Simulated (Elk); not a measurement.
Planning a run of Elk 11.2.3 (patched build) on KBr (Fm-3m). The input:

```
tasks
  185
  186
  187

xctype
  20

rgkmax
  8.5

gmaxvr
  18.0

lmaxapw
  10

lmaxo
  8

nxlo
  2

lorbcnd
  .true.

autolinengy
  .true.

tshift
  .false.

ngridk
  4 4 4

vkloff
  0.05 0.15 0.25

nempty
  10

swidth
  0.00551

scissor
  0.09447

gmaxrf
  2.5

wplot
  320 100 0
  0.0 0.5884

optcomp
  1 1
  2 2
  3 3

nvbse
  3

ncbse
  3

sppath
  './'

avec
  0.0000000000 6.2360962113 6.2360962113
  6.2360962113 0.0000000000 6.2360962113
  6.2360962113 6.2360962113 0.0000000000

atoms
  2
  'K.in'
  1
  0.0000000000 0.0000000000 0.0000000000
  'Br.in'
  1
  0.5000000000 0.5000000000 0.5000000000
```

```sh
OMP_NUM_THREADS=4 elk > log
```

**Question.** How long will it take on 4 threads of Arm Neoverse V1, shared host, and how much memory?

It took 53 s; on shared hardware allow 27 s to 1.8 min. Peak host memory was 0.19 GiB.

The matrix is small, so building the kernel's matrix elements and any screening outweighs its diagonalisation.

[Paths, hosts, dates, memory and timing lines, banners, echoed tables and standing remarks are left out of the program output.]

[Logs are printed without paths, hosts, clocks, repeated set-up lines and the standing remarks that a program may print on its own settings, such as how far it seeks lower states.]

[Runs of the session that timed out or met a known fault of the program may be left out.]

[Hosts, paths, dates, database ids (printed as entryN), source tags and the programs' standing remarks are cut or masked in the printed files.]
